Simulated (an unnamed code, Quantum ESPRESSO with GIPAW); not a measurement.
# 17O and 89Y NMR of substituted SrHfO3

Aim: build a small model, relax it by DFT, and compute the NMR parameters of every atom, sorted by its surroundings. The system is Hf2Y2Sr4O11, made from SrHfO3: 2 Hf replaced by Y, one O taken out.

### 1. Relaxation by DFT

NMR parameters follow bond lengths and angles closely, so the start is relaxed by DFT first. Cell and atoms are free.

This step: DFT, PBE, plane waves, PAW, scalar-relativistic, relaxation; PAW set soft_1 (unnamed code).

File input.yaml:

```yaml
crystal:
  lattice:
    - [5.727977, 0.0, 0.0]
    - [0.0, 5.727977, 0.0]
    - [0.0, 0.0, 8.265872]
  atoms:
    - { symbol: Hf, position: [0.500633, 0.498529, 0.496629] }
    - { symbol: Hf, position: [0.498118, 0.508989, 0.993824] }
    - { symbol: "Y", position: [0.994321, 0.998804, 0.996806] }
    - { symbol: "Y", position: [0.999112, 0.00501, 0.494924] }
    - { symbol: Sr, position: [0.995989, 0.500321, 0.250933] }
    - { symbol: Sr, position: [0.501169, 0.007489, 0.748502] }
    - { symbol: Sr, position: [0.494611, 0.007121, 0.245716] }
    - { symbol: Sr, position: [0.000946, 0.510589, 0.747209] }
    - { symbol: O, position: [0.993075, 0.994056, 0.251241] }
    - { symbol: O, position: [0.508966, 0.493747, 0.74919] }
    - { symbol: O, position: [0.007855, 0.994515, 0.745557] }
    - { symbol: O, position: [0.494254, 0.501141, 0.242151] }
    - { symbol: O, position: [0.299209, 0.799028, 0.504378] }
    - { symbol: O, position: [0.808396, 0.305343, 1.9e-05] }
    - { symbol: O, position: [0.19536, 0.305231, 0.496572] }
    - { symbol: O, position: [0.69769, 0.80589, 0.003555] }
    - { symbol: O, position: [0.29559, 0.194686, 0.007854] }
    - { symbol: O, position: [0.807754, 0.699405, 0.496023] }
    - { symbol: O, position: [0.699794, 0.194169, 0.510568] }
  symmetry: { detect: false }
kpoints:
  mp_grid: { grid: [2, 2, 2] }
scf:
  occupations: { method: fermi_dirac, width: 0.05 }
hamiltonian:
  xc: pbe
  pseudopotentials: { kind: paw, paw: { folder: soft_1 } }
output:
  forces: true
  stress: true
relax:
  f_tol: 0.03
  max_steps: 100
  escape_saddle: false
  cell: { stress_tol: 0.3, fix: [] }
```

On the command line:

```sh
$ dft run input.yaml --threads 4 --pin off --max-ram 14336MiB --backend cpu --events-out ev --progress --plain --runs-dir out
```

Numbers of over 12 decimals in the logs are rounded to 6 here.

Log:

```text
Engine: dft, aarch64-unknown-linux-gnu
Pseudopotentials: kind: paw
Pseudopotential: Hf, paw, valence charge 26, recommended cutoff 420 eV (normal), soft_1/Hf.paw
Pseudopotential: Y, paw, valence charge 11, recommended cutoff 420 eV (normal), soft_1/Y.paw
Pseudopotential: Sr, paw, valence charge 10, recommended cutoff 420 eV (normal), soft_1/Sr.paw
Pseudopotential: O, paw, valence charge 6, recommended cutoff 420 eV (normal), soft_1/O.paw
Functional definition: PBE
  parameter kappa = 0.804
  parameter beta = 0.066725
  exchange = pbe_x(kappa = kappa, mu = beta*pi^2/3)
  correlation = pbe_c(beta = beta)
Crystal: 19 atoms, lattice volume = 271.201 Å³
Basis set: ecut = 420 eV, 5327 PW (Γ), exchange–correlation on 80×80×120 points (8 copies of the dense FFT grid, shifted against one another)
Bands: 109, of which v1, the nominal top of the filled ones, is band 90 counted from 1 (89 counted from 0)
Symmetry: 1 space group operations
k-points: 8
Non-local potential: Hf, projectors of the file, l = 0: 3, l = 1: 2, l = 2: 2, l = 3: 3
Non-local potential: Y, projectors of the file, l = 0: 3, l = 1: 2, l = 2: 2, l = 3: 1
Non-local potential: Sr, projectors of the file, l = 0: 3, l = 1: 2, l = 2: 2
Non-local potential: O, projectors of the file, l = 0: 2, l = 1: 2, l = 2: 1
PAW form: soft (Blöchl's): semilocal exchange-correlation on the pseudo side does not see the compensation charge
PAW one-centre angular grid: Hf, 590 points (default); XC on 64 Gauss nodes
PAW one-centre angular grid: Y, 590 points (default); XC on 64 Gauss nodes
PAW one-centre angular grid: Sr, 110 points (default); XC on 64 Gauss nodes
PAW one-centre angular grid: O, 110 points (default); XC on 64 Gauss nodes
Initial density: superposition of atomic densities (chi_scale 0.1, normalization cell, long waves kept (reshape's long-wave potential 0.29 eV rms))
Initial wavefunctions: pseudopotential atomic-orbital guess
Functional: x = pbe(κ = 0.804, μ = 0.219515), c = pbe(β = 0.066725)
SCF iter   1: F=—  HF=-59592.019108 eV  |F-HF|=—  |Δ(HF+E_count)|=         —  Δρ=7.68e-2  dr2=1.42e1  ethr=3.10e-3  ⟨swp⟩=8.2  Hψ=3999  notcnv=0  defer=39
preconditioner: auto → Resta (q_TF=auto, 2.548 Å⁻¹)  ε∞=4.3  [insulator: Δε(μ)=0.404 eV  Ē_g=15.248 eV  σ=0.050 eV  W_gap=0.96  n_scr=74 (ndim 8)  ℏωp=27.8 eV  f_vac=0.000  D(μ)=0.32/eV (n_scr^D=0)  ε∞_Penn≈4.3]
SCF iter   2: F=—  HF=-59589.020338 eV  |F-HF|=—  |Δ(HF+E_count)|=    3.00e0  Δρ=3.24e-2  dr2=3.19e0  ethr=3.10e-3  ⟨swp⟩=3.0  Hψ=1819  notcnv=0  defer=103
SCF iter   3: F=—  HF=-59588.451966 eV  |F-HF|=—  |Δ(HF+E_count)|=   5.68e-1  Δρ=1.40e-2  dr2=5.81e-1  ethr=1.77e-3  ⟨swp⟩=3.0  Hψ=1360  notcnv=0  defer=103
SCF iter   4: F=—  HF=-59588.298576 eV  |F-HF|=—  |Δ(HF+E_count)|=   1.53e-1  Δρ=5.72e-3  dr2=7.29e-2  ethr=3.23e-4  ⟨swp⟩=2.9  Hψ=1802  notcnv=0  defer=104
SCF iter   5: F=—  HF=-59588.334892 eV  |F-HF|=—  |Δ(HF+E_count)|=   3.63e-2  Δρ=1.77e-3  dr2=9.29e-3  ethr=4.05e-5  ⟨swp⟩=2.0  Hψ=1192  notcnv=0  defer=104
SCF iter   6: F=—  HF=-59588.338165 eV  |F-HF|=—  |Δ(HF+E_count)|=   3.27e-3  Δρ=9.35e-4  dr2=2.06e-3  ethr=5.16e-6  ⟨swp⟩=2.0  Hψ=1494  notcnv=0  defer=104
SCF iter   7: F=—  HF=-59588.336982 eV  |F-HF|=—  |Δ(HF+E_count)|=   1.18e-3  Δρ=3.72e-4  dr2=5.30e-4  ethr=1.14e-6  ⟨swp⟩=2.0  Hψ=1460  notcnv=0  defer=104
SCF iter   8: F=—  HF=-59588.337201 eV  |F-HF|=—  |Δ(HF+E_count)|=   2.19e-4  Δρ=9.85e-5  dr2=3.23e-5  ethr=2.94e-7  ⟨swp⟩=2.0  Hψ=1475  notcnv=0  defer=104
SCF iter   9: F=—  HF=-59588.336329 eV  |F-HF|=—  |Δ(HF+E_count)|=   8.72e-4  Δρ=4.57e-5  dr2=4.95e-6  ethr=1.80e-8  ⟨swp⟩=2.0  Hψ=1568  notcnv=0  defer=104
SCF iter  10: F=—  HF=-59588.336327 eV  |F-HF|=—  |Δ(HF+E_count)|=   1.94e-6  Δρ=1.77e-5  dr2=7.63e-7  ethr=2.75e-9  ⟨swp⟩=2.1  Hψ=1490  notcnv=0  defer=104
[...]
relax step  13: F+E_penalty+E_count = -59594.05689184 eV  Δ(F+E_penalty+E_count) = -2.486e-3 eV  max|allowed force component| = 2.416e-2 eV/Å  Δτ_max = 0.0000 Å  P = +0.087 GPa  Ω = 300.085 Å³  stress off target by 1.44e-1 GPa  SCF on the basis re-selected at this cell (its energy is not comparable with the rows above)  (6 SCF iters)
basis re-selected at this cell: Δ(F+E_penalty+E_count) = -2.486e-3 eV, ΔP = +0.004 GPa vs the last step (what re-selecting the basis moved, of the pressure what is left beyond the Pulay correction that the steps carried, after the strain that the cell walked since its last selection, with what the two solves' SCF thresholds leave and, on support functions, any second-order correction that the steps lacked; it is no m [...]
SCF converged after 6 iterations
Free energy (F): -59594.056892 eV
Harris-Foulkes:  -59594.056892 eV  (|F-HF|=1.89e-10)
Internal energy: -59594.056892 eV  (E = F + TS)
E sigma→0 (E₀):  -59594.056892 eV
Fermi energy:    10.119966 eV
--- Per-component energies (eV) ---
  E_band       = -801.909507
  E_kinetic    = 4240.566559
  E_local      = -25292.589367  (includes V_loc(G=0)·N_el)
  E_nonlocal   = 1685.709276
  E_hartree    = 10988.102120
  E_xc         = -2392.335119
  E_vxc        = -2564.915377  (∫ρ·V_xc dr)
  E_paw        = -33579.692627  (= ΣΔE_a)
  E_vpaw       = -846.892823  (= ΣTr[D̂ρ^β])
  E_aug_tail   = 0.008462  (compensation charges beyond the density's cutoff)
  E_ewald      = -15243.826195
  E_smearing   = -0.000000  (= −TS)
  E_closure    = 0.000000  (closes the sum)
  Σ components = -59594.056892   (vs F -59594.056892, Δ=0.00e0)
--- Forces (eV/Å), atoms counted from 1 ---
  atom   1  Hf    -0.01336631     0.00476254    -0.00003089
  atom   2  Hf    -0.01659915     0.00413991     0.00027979
  atom   3  Y      0.00874877    -0.00672743    -0.00035314
  atom   4  Y      0.00565559    -0.00102800     0.00033195
  atom   5  Sr    -0.00409074     0.00843987     0.02087149
  atom   6  Sr    -0.00571351    -0.00235416    -0.00752948
  atom   7  Sr    -0.00527187    -0.00239900     0.00739949
  atom   8  Sr    -0.00399270     0.00823367    -0.02097823
  atom   9  O      0.00762638    -0.00679597    -0.01108082
  atom  10  O     -0.00722901     0.00242627    -0.00377475
  atom  11  O      0.00758428    -0.00740814     0.01102324
  atom  12  O     -0.00804866     0.00220159     0.00409014
  atom  13  O      0.00337167     0.01162280    -0.00008031
  atom  14  O      0.01169755    -0.01606930     0.00023822
  atom  15  O      0.00800445     0.00833733    -0.00004289
  atom  16  O     -0.00900700     0.00537867    -0.00005941
  atom  17  O      0.00463474     0.00839168    -0.00011304
  atom  18  O      0.02416496    -0.01933596     0.00002349
  atom  19  O     -0.00815921    -0.00181700    -0.00022037
  max |Σ_I F_I| component: 1.02e-5 eV/Å
--- Stress (GPa, compression-positive) ---
        0.139562      -0.013384      -0.000028
       -0.013384       0.098689      -0.000396
       -0.000028      -0.000396       0.021500
  P = ⅓ Tr σ = 0.0866 GPa (0.866 kbar)
--- Relaxed structure (11 steps of the walk, 11 accepted, 2 SCFs on fresh bases) ---
  F+E_penalty+E_count = -59594.05689184 eV   max|allowed force component| = 2.416e-2 eV/Å   (the final SCF, on the basis selected at the relaxed cell)
  cell:  # Å, volume = 300.0850 Å³
    - [6.107121, -0.111747, 0.000142048]
    - [-0.111747, 5.936360, -3.642485103179298e-5]
    - [0.000204985, -5.256361124492446e-5, 8.280128]
  atoms:
    - { symbol: Hf, position: [0.518989, 0.494113, 0.499033] }
    - { symbol: Hf, position: [0.529294, 0.517782, 0.999029] }
    - { symbol: Y, position: [0.954139, 1.042650, 0.999040] }
    - { symbol: Y, position: [0.988454, -0.022406, 0.499033] }
    - { symbol: Sr, position: [1.053319, 0.503322, 0.269853] }
    - { symbol: Sr, position: [0.452007, 0.00392926, 0.731463] }
    - { symbol: Sr, position: [0.451966, 0.00399492, 0.266587] }
    - { symbol: Sr, position: [0.053312, 0.503322, 0.728228] }
    - { symbol: O, position: [1.048771, 0.921771, 0.229968] }
    - { symbol: O, position: [0.484837, 0.520226, 0.751105] }
    - { symbol: O, position: [0.048814, 0.921849, 0.768102] }
    - { symbol: O, position: [0.485038, 0.520222, 0.246972] }
    - { symbol: O, position: [0.313620, 0.766952, 0.499015] }
    - { symbol: O, position: [0.812085, 0.373877, -0.00104873] }
    - { symbol: O, position: [0.225947, 0.275851, 0.499001] }
    - { symbol: O, position: [0.604849, 0.859583, -0.000972927] }
    - { symbol: O, position: [0.258982, 0.294916, -0.000883846] }
    - { symbol: O, position: [0.822546, 0.643515, 0.499081] }
    - { symbol: O, position: [0.685873, 0.178593, 0.499046] }
```

Run time: 77 s. Hardware: 4 threads of Arm Neoverse V1, shared host; peak memory 1.1 GiB.

The steps of the relaxation:

| step | energy less that of the first step (eV) | largest force component (eV/Å) | pressure (GPa) | volume (Å³) |
| --- | --- | --- | --- | --- |
| 1 | 0.0000 | 3.4221 | 14.57 | 271.20 |
| 2 | -4.0084 | 1.5576 | 3.03 | 293.55 |
| 3 | -4.7327 | 1.4948 | -0.30 | 301.82 |
| 4 | -5.1748 | 1.1723 | -0.23 | 299.96 |
| 5 | -5.3957 | 0.7281 | 0.27 | 297.82 |
| 6 | -5.4941 | 0.5632 | -0.02 | 299.04 |
| 7 | -5.5914 | 0.2271 | -0.06 | 298.77 |
| 8 | -5.6009 | 0.1076 | -0.04 | 299.26 |
| 9 | -5.6079 | 0.0763 | -0.10 | 298.61 |
| 10 | -5.6100 | 0.0146 | 0.01 | 298.57 |
| 11* | -5.7156 | 0.0150 | 0.57 | 298.57 |
| 12 | -5.7181 | 0.0241 | 0.08 | 300.08 |
| 13* | -5.7206 | 0.0242 | 0.09 | 300.08 |

Relaxation steps marked * repeat the geometry before them on a plane-wave basis chosen anew for their cell, so energy and pressure can jump there.

| cell as run | before | after | change |
| --- | --- | --- | --- |
| a (Å) | 5.728 | 6.108 | +6.6 % |
| b (Å) | 5.728 | 5.937 | +3.7 % |
| c (Å) | 8.266 | 8.280 | +0.2 % |
| γ (°) | 90.00 | 92.13 | +2.4 % |
| volume (Å³/atom) | 14.27 | 15.79 | +10.7 % |

The atoms that moved most (Å, as changes of fractional coordinates times the final cell):

| atom | dx | dy | dz | length |
| --- | --- | --- | --- | --- |
| O16 | -0.573 | 0.329 | -0.038 | 0.662 |
| O17 | -0.235 | 0.599 | -0.072 | 0.648 |
| O9 | 0.348 | -0.435 | -0.176 | 0.585 |
| O11 | 0.258 | -0.436 | 0.187 | 0.540 |
| O14 | 0.015 | 0.406 | -0.009 | 0.407 |
| Sr5 | 0.350 | 0.011 | 0.157 | 0.383 |
| Y3 | -0.250 | 0.265 | 0.018 | 0.365 |
| Sr8 | 0.321 | -0.049 | -0.157 | 0.360 |

### 2. Field gradients

Quadrupolar couplings follow from the ground-state density, with its shape near the nuclei restored by PAW, so they come from a single point.

This step: DFT, PBE, plane waves, PAW, scalar-relativistic, field gradients; PAW set soft_1, on the relaxed atoms.

File input.yaml:

```yaml
crystal:
  lattice:
    - [6.10712136, -0.11174741, 0.00014205]
    - [-0.11174741, 5.93636008, -3.642e-05]
    - [0.00020499, -5.256e-05, 8.28012812]
  atoms:
    - { symbol: Hf, position: [0.51898949, 0.49411324, 0.49903329] }
    - { symbol: Hf, position: [0.52929412, 0.51778184, 0.99902872] }
    - { symbol: "Y", position: [0.95413885, 1.04264999, 0.99903955] }
    - { symbol: "Y", position: [0.98845416, -0.02240603, 0.49903343] }
    - { symbol: Sr, position: [1.05331875, 0.503322, 0.2698526] }
    - { symbol: Sr, position: [0.45200694, 0.00392926, 0.73146325] }
    - { symbol: Sr, position: [0.45196574, 0.00399492, 0.26658743] }
    - { symbol: Sr, position: [0.05331196, 0.50332216, 0.72822821] }
    - { symbol: O, position: [1.04877109, 0.92177093, 0.22996767] }
    - { symbol: O, position: [0.48483712, 0.52022647, 0.75110526] }
    - { symbol: O, position: [0.04881374, 0.9218491, 0.76810213] }
    - { symbol: O, position: [0.4850375, 0.52022159, 0.24697223] }
    - { symbol: O, position: [0.31362006, 0.76695232, 0.49901489] }
    - { symbol: O, position: [0.81208472, 0.37387715, -0.00104873] }
    - { symbol: O, position: [0.22594687, 0.27585101, 0.49900127] }
    - { symbol: O, position: [0.60484937, 0.85958321, -0.00097293] }
    - { symbol: O, position: [0.25898161, 0.294916, -0.00088385] }
    - { symbol: O, position: [0.82254647, 0.64351508, 0.49908098] }
    - { symbol: O, position: [0.68587342, 0.17859275, 0.49904559] }
  symmetry: { detect: false }
kpoints:
  mp_grid: { grid: [3, 3, 3] }
scf:
  occupations: { method: fixed }
hamiltonian:
  xc: pbe
  pseudopotentials: { kind: paw, frozen_core: stored, paw: { folder: soft_1 } }
output:
  forces: true
  stress: true
  efg: { quadrupole_moments_barn: { Hf: 3.365, Sr: 0.305, O: -0.02558 } }
  write_density: true
  write_potential: true
  elf: true
  volumetric_format: npy
```

Log:

```text
[... set-up, SCF cycles and energies left out ...]
--- PAW observables at the nuclei: V_zz in 10²¹ V/m², potentials from the cell's mean, atoms counted from 1 ---
  atom   1  Hf V_zz =   -12.039659   η = 0.2043   by run symmetry: not_imposed   C_q = -979.6109 MHz
            electrostatic potential = -14180.191637 V   contact ρ = none
  atom   2  Hf V_zz =   +26.927277   η = 0.4268   by run symmetry: not_imposed   C_q = +2190.9470 MHz
            electrostatic potential = -14179.982759 V   contact ρ = none
  atom   3  Y  V_zz =    -6.670454   η = 0.5322   by run symmetry: not_imposed
            electrostatic potential = -5716.542803 V   contact ρ = none
  atom   4  Y  V_zz =    -5.494774   η = 0.5711   by run symmetry: not_imposed
            electrostatic potential = -5716.938258 V   contact ρ = none
  atom   5  Sr V_zz =    +5.391289   η = 0.4835   by run symmetry: not_imposed   C_q = +39.7600 MHz
            electrostatic potential = -5511.305062 V   contact ρ = none
  atom   6  Sr V_zz =    -6.416248   η = 0.8163   by run symmetry: not_imposed   C_q = -47.3190 MHz
            electrostatic potential = -5511.441203 V   contact ρ = none
  atom   7  Sr V_zz =    -6.414872   η = 0.8138   by run symmetry: not_imposed   C_q = -47.3088 MHz
            electrostatic potential = -5511.441218 V   contact ρ = none
  atom   8  Sr V_zz =    +5.380230   η = 0.4847   by run symmetry: not_imposed   C_q = +39.6785 MHz
            electrostatic potential = -5511.305909 V   contact ρ = none
  atom   9  O  V_zz =    +2.256462   η = 0.8137   by run symmetry: not_imposed   C_q = -1.3957 MHz
            electrostatic potential = -625.971062 V   contact ρ = none
  atom  10  O  V_zz =    +1.827179   η = 0.1159   by run symmetry: not_imposed   C_q = -1.1301 MHz
            electrostatic potential = -625.775812 V   contact ρ = none
  atom  11  O  V_zz =    +2.255894   η = 0.8141   by run symmetry: not_imposed   C_q = -1.3953 MHz
            electrostatic potential = -625.970937 V   contact ρ = none
  atom  12  O  V_zz =    +1.826540   η = 0.1139   by run symmetry: not_imposed   C_q = -1.1298 MHz
            electrostatic potential = -625.775893 V   contact ρ = none
  atom  13  O  V_zz =    -1.446590   η = 0.8396   by run symmetry: not_imposed   C_q = +0.8947 MHz
            electrostatic potential = -626.353525 V   contact ρ = none
  atom  14  O  V_zz =    -0.848199   η = 0.3600   by run symmetry: not_imposed   C_q = +0.5246 MHz
            electrostatic potential = -625.304011 V   contact ρ = none
  atom  15  O  V_zz =    -1.267947   η = 0.8873   by run symmetry: not_imposed   C_q = +0.7843 MHz
            electrostatic potential = -626.083523 V   contact ρ = none
  atom  16  O  V_zz =    +2.069938   η = 0.2822   by run symmetry: not_imposed   C_q = -1.2803 MHz
            electrostatic potential = -625.751753 V   contact ρ = none
  atom  17  O  V_zz =    +2.140045   η = 0.3200   by run symmetry: not_imposed   C_q = -1.3237 MHz
            electrostatic potential = -626.048818 V   contact ρ = none
  atom  18  O  V_zz =    -1.281627   η = 0.1267   by run symmetry: not_imposed   C_q = +0.7927 MHz
            electrostatic potential = -626.182412 V   contact ρ = none
  atom  19  O  V_zz =    +2.450597   η = 0.5055   by run symmetry: not_imposed   C_q = -1.5157 MHz
            electrostatic potential = -626.061557 V   contact ρ = none
--- Band table (eV; the first three rows and the last of 14) ---
[...]
```

Wall time 35 s (4 threads); peak memory 1.2 GiB.

The largest coupling is 2190.9 MHz, on Hf2 (Hf[5]).

ELF in the ac plane at fractional y = 0.494, with atoms of Hf and Sr and O within 0.2 Å of it. It is the smooth field of the valence electrons, not physical close to the nuclei.

Values, 12 rows by 16 columns, each cell a mean:
```
0.07 0.04 0.15 0.33 0.32 0.14 0.28 0.63 0.77 0.74 0.43 0.24 0.62 0.74 0.65 0.35
0.43 0.47 0.31 0.10 0.07 0.17 0.33 0.42 0.43 0.33 0.16 0.09 0.20 0.23 0.14 0.24
0.64 0.60 0.82 0.55 0.12 0.50 0.79 0.68 0.68 0.79 0.60 0.22 0.03 0.09 0.56 0.83
0.50 0.44 0.79 0.62 0.12 0.41 0.75 0.74 0.73 0.72 0.48 0.16 0.03 0.10 0.62 0.83
0.56 0.59 0.42 0.14 0.05 0.08 0.19 0.34 0.40 0.31 0.13 0.09 0.22 0.22 0.15 0.35
0.05 0.04 0.08 0.13 0.12 0.10 0.46 0.79 0.84 0.80 0.49 0.19 0.51 0.64 0.52 0.23
0.09 0.09 0.08 0.10 0.10 0.08 0.36 0.69 0.79 0.73 0.40 0.16 0.46 0.57 0.41 0.16
0.73 0.74 0.62 0.26 0.06 0.14 0.31 0.41 0.42 0.31 0.14 0.07 0.13 0.12 0.21 0.55
0.39 0.30 0.77 0.66 0.14 0.47 0.79 0.69 0.69 0.78 0.59 0.21 0.03 0.13 0.69 0.83
0.76 0.75 0.80 0.43 0.10 0.44 0.75 0.74 0.73 0.74 0.51 0.17 0.04 0.06 0.40 0.76
0.22 0.26 0.15 0.09 0.11 0.12 0.20 0.32 0.40 0.33 0.15 0.12 0.32 0.38 0.23 0.13
0.09 0.04 0.20 0.42 0.39 0.17 0.36 0.73 0.83 0.81 0.51 0.27 0.67 0.78 0.72 0.46
```
Columns run along a (6.1 Å), rows up along c (8.3 Å). Atoms in or near the plane, at fractional coordinates: Hf at (0.52, 0.50), Hf at (0.53, 0.00), Sr at (0.05, 0.27), Sr at (0.05, 0.73), O at (0.48, 0.75), O at (0.49, 0.25).

Electrostatic potential energy in the ac plane at fractional y = 0.494, with atoms of Hf and Sr and O within 0.2 Å of it. With pseudopotentials it is smooth inside the atoms' cores, unlike the true potential.

Ten even steps from '_' (-100 eV) to '@' (13 eV), each cell a mean:
```
@@@@@@@@@@@@%%######**##@@@@@@@@@@
@@@@@@@@@@@@@@####**##%%@@@@@@@@@@
@@@@@@@@@@@@@@@@%%%%%%@@@@@@@@@@@@
%%##%%@@@@@@@@@@%%@@@@@@@@@@@@@@%%
::::++%%@@@@@@##**##@@@@@@@@@@%%##
____..##@@@@%%**++**@@@@@@@@@@%%--
____..##@@@@@@##**##@@@@@@@@@@%%==
--::++%%@@@@@@@@%%@@@@@@@@@@@@@@##
%%%%%%@@@@@@@@@@%%%%%%@@@@@@@@@@%%
@@@@@@@@@@@@%%####**##%%@@@@@@@@@@
@@@@@@@@@@@@%%**####**##@@@@@@@@@@
@@@@@@@@@@@@%%**####**##@@@@@@@@@@
@@@@@@@@@@@@%%##******%%@@@@@@@@@@
@@%%@@@@@@@@@@%%####%%@@@@@@@@@@@@
**++##%%@@@@@@@@@@@@@@@@@@@@@@@@%%
____--%%@@@@@@%%##%%@@@@@@@@@@%%++
____..##@@@@@@******@@@@@@@@@@%%--
____--##@@@@@@******@@@@@@@@@@%%++
**++##%%@@@@@@%%##%%@@@@@@@@@@@@%%
%%%%@@@@@@@@@@@@@@@@@@@@@@@@@@@@@@
@@@@@@@@@@@@@@%%####%%@@@@@@@@@@@@
@@@@@@@@@@@@%%##******%%@@@@@@@@@@
@@@@@@@@@@@@%%**####**##@@@@@@@@@@
```
Columns run along a (6.1 Å; values clipped at the 3rd and 97th percentile), rows up along c (8.3 Å). Atoms in or near the plane, at fractional coordinates: Hf at (0.52, 0.50), Hf at (0.53, 0.00), Sr at (0.05, 0.27), Sr at (0.05, 0.73), O at (0.48, 0.75), O at (0.49, 0.25).

(Continued in part 2 of 2.)

[Banner, clock, file and message-heading lines were taken out of the pw.x and gipaw.x logs.]

[Logs are printed without paths, hosts, clocks, repeated set-up lines and the standing remarks that a program may print on its own settings, such as how far it seeks lower states.]

[Hosts, paths, dates, database ids (printed as entryN), source tags and the programs' standing remarks are cut or masked in the printed files.]

[Where a shifted k mesh is named, it is that of the shielding runs; field gradients and relaxations by the unnamed code can have run on the unshifted mesh.]

[This study's Quantum ESPRESSO runs used a patched development version (8.0dev).]
